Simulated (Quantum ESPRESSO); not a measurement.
Consider AlBiO3 (R3c).

```
CELL_PARAMETERS angstrom
2.68773 1.55176 4.46445
-2.68773 1.55176 4.46445
0.00000 -3.10352 4.46445
ATOMIC_POSITIONS crystal
Bi 0.50000 0.50000 0.50000
Bi 0.00000 0.00000 0.00000
Al 0.27780 0.27780 0.27780
Al 0.77780 0.77780 0.77780
O 0.06460 0.55180 0.00930
O 0.55180 0.00930 0.06460
O 0.00930 0.06460 0.55180
O 0.50930 0.05180 0.56460
O 0.56460 0.50930 0.05180
O 0.05180 0.56460 0.50930
```

Absorber: atom 3, with 3 O at 1.85 Å and 3 O at 2.00 Å (distorted octahedral, site symmetry 3). Method: Quantum ESPRESSO XSpectra, PBEsol, full core hole (charged cell), 10-atom cell with 5.4 Å between holes, 6×6×6 k points, dipole transitions, Lorentzian half width 0.3 eV up to 4 eV, rising linearly to 2.5 eV at 25 eV (counted from xe0, 1.8 eV below the zero used here), without spin-orbit coupling.

Predict the near-edge structure at the Al L₃ edge.

Main maxima up to 24 eV above the zero (height): 3.0 eV (0.54) and 21.9 eV (1.66). At an L edge the dipole rule allows s and d final states: the first features are the absorber's empty s states, and d weight takes over some eV higher. The total-energy difference plus the lowest empty eigenvalue puts the zero at 75.46 eV. Two terms are added: -0.76 eV, since the hole is spin-paired here and a spin-polarised one costs that much less in the free atom (computed apart); −0.15 eV, a third of the tabulated L₂–L₃ splitting, since the scalar-relativistic hole is their mean. The photon energy is then 74.55 eV. The tabulated edge of the element is 72.5 eV. The functional and the charged cell's background leave an error of a few eV in such absolute values.

The Al L₃ spectrum (energy from the lowest empty level; intensity scaled to a mean of 1 over the first 20 eV; the points at xe0, where the cut of filled states can leave a spike, are interpolated; polarised curves are means over the symmetry-equivalent atoms):

| E (eV) | isotropic | ε ⊥ c | ε ∥ c |
| --- | --- | --- | --- |
| -2.0 | 0.02 | 0.02 | 0.02 |
| -1.5 | 0.03 | 0.03 | 0.02 |
| -1.0 | 0.03 | 0.04 | 0.02 |
| -0.5 | 0.05 | 0.06 | 0.04 |
| 0.0 | 0.10 | 0.12 | 0.07 |
| 0.5 | 0.20 | 0.23 | 0.14 |
| 1.0 | 0.35 | 0.41 | 0.23 |
| 1.5 | 0.34 | 0.40 | 0.21 |
| 2.0 | 0.43 | 0.52 | 0.24 |
| 2.5 | 0.50 | 0.63 | 0.25 |
| 3.0 | 0.53 | 0.69 | 0.23 |
| 3.5 | 0.45 | 0.58 | 0.18 |
| 4.0 | 0.27 | 0.34 | 0.14 |
| 4.5 | 0.20 | 0.24 | 0.13 |
| 5.0 | 0.22 | 0.25 | 0.16 |
| 5.5 | 0.26 | 0.28 | 0.21 |
| 6.0 | 0.31 | 0.33 | 0.28 |
| 6.5 | 0.40 | 0.40 | 0.39 |
| 7.0 | 0.54 | 0.53 | 0.57 |
| 7.5 | 0.72 | 0.69 | 0.79 |
| 8.0 | 0.90 | 0.86 | 0.98 |
| 8.5 | 1.03 | 1.00 | 1.09 |
| 9.0 | 1.13 | 1.13 | 1.14 |
| 9.5 | 1.20 | 1.22 | 1.17 |
| 10.0 | 1.25 | 1.26 | 1.23 |
| 10.5 | 1.28 | 1.27 | 1.30 |
| 11.0 | 1.31 | 1.28 | 1.37 |
| 11.5 | 1.33 | 1.29 | 1.41 |
| 12.0 | 1.33 | 1.28 | 1.42 |
| 12.5 | 1.32 | 1.27 | 1.41 |
| 13.0 | 1.31 | 1.27 | 1.40 |
| 13.5 | 1.33 | 1.29 | 1.41 |
| 14.0 | 1.37 | 1.34 | 1.43 |
| 14.5 | 1.41 | 1.39 | 1.46 |
| 15.0 | 1.45 | 1.43 | 1.48 |
| 15.5 | 1.48 | 1.47 | 1.50 |
| 16.0 | 1.51 | 1.50 | 1.52 |
| 16.5 | 1.54 | 1.54 | 1.56 |
| 17.0 | 1.58 | 1.58 | 1.59 |
| 17.5 | 1.61 | 1.61 | 1.63 |
| 18.0 | 1.63 | 1.62 | 1.66 |
| 18.5 | 1.64 | 1.62 | 1.69 |
| 19.0 | 1.65 | 1.62 | 1.71 |
| 19.5 | 1.65 | 1.61 | 1.73 |
| 20.0 | 1.65 | 1.60 | 1.75 |
| 20.5 | 1.65 | 1.59 | 1.77 |
| 21.0 | 1.66 | 1.59 | 1.79 |
| 21.5 | 1.66 | 1.59 | 1.81 |
| 22.0 | 1.66 | 1.59 | 1.81 |
| 22.5 | 1.66 | 1.58 | 1.81 |
| 23.0 | 1.65 | 1.57 | 1.79 |
| 23.5 | 1.63 | 1.56 | 1.77 |
| 24.0 | 1.60 | 1.54 | 1.73 |
| 24.5 | 1.58 | 1.52 | 1.69 |
| 25.0 | 1.55 | 1.50 | 1.65 |
| 25.5 | 1.53 | 1.49 | 1.61 |
| 26.0 | 1.51 | 1.48 | 1.58 |
| 26.5 | 1.50 | 1.48 | 1.54 |
| 27.0 | 1.49 | 1.47 | 1.51 |
| 27.5 | 1.48 | 1.48 | 1.47 |
| 28.0 | 1.47 | 1.48 | 1.45 |
| 28.5 | 1.46 | 1.48 | 1.42 |
| 29.0 | 1.46 | 1.48 | 1.40 |
| 29.5 | 1.45 | 1.48 | 1.38 |
| 30.0 | 1.44 | 1.48 | 1.35 |
| 30.5 | 1.43 | 1.47 | 1.33 |
| 31.0 | 1.42 | 1.47 | 1.32 |
| 31.5 | 1.41 | 1.46 | 1.31 |
| 32.0 | 1.41 | 1.46 | 1.31 |

Only the L₃ part is meant: spin–orbit coupling of the core level isn't computed and the L₂ copy isn't added. The holes are only 5.4 Å apart, so the shape is probably not converged with cell size; no larger cell was run here. Lifetime broadening is put in by hand, and intensities beyond about 20 eV depend on it and on the partial waves. The structure is a published determination, not relaxed.

Wall times in the study that this comes from, which may hold more runs than are used here (PBEsol, AlBiO3, 10 atoms, cutoff 47 Ry), on shared hosts:

| program | run | k-mesh | core hole | hardware | wall time |
| --- | --- | --- | --- | --- | --- |
| Quantum ESPRESSO's pw.x | SCF | 6×6×6 | – | 4 MPI ranks of Intel Xeon Platinum 8488C (Sapphire Rapids) | 59 s |
| Quantum ESPRESSO's pw.x | SCF | 5×5×5 | FCH | 4 MPI ranks of Intel Xeon Platinum 8488C (Sapphire Rapids) | 1.7 min |
| Quantum ESPRESSO's xspectra.x | a stored spectrum broadened anew | 6×6×6 | FCH | 1 thread of Intel Xeon Platinum 8488C (Sapphire Rapids) | 25 s |

Each time is that of one step. Some steps read the files of earlier runs, which need not all be listed here.

[Banner, clock and machine lines of the logs are left out without a mark of their own.]

[Logs are printed without paths, hosts, clocks, repeated set-up lines and the standing remarks that a program may print on its own settings, such as how far it seeks lower states.]

[Hosts, paths, dates, database ids (printed as entryN), source tags and the programs' standing remarks are cut or masked in the printed files.]

[Lists of maxima count a maximum above −3 eV only where it reaches 4 % of the highest in the window and stands out from its surroundings by 2 % of it (1.5 % where it reaches 55 %); shoulders and weaker maxima are passed over, and of the rest the first, up to two pre-edge ones and the few strongest are named.]

[This study's Quantum ESPRESSO runs used version 7.5.]
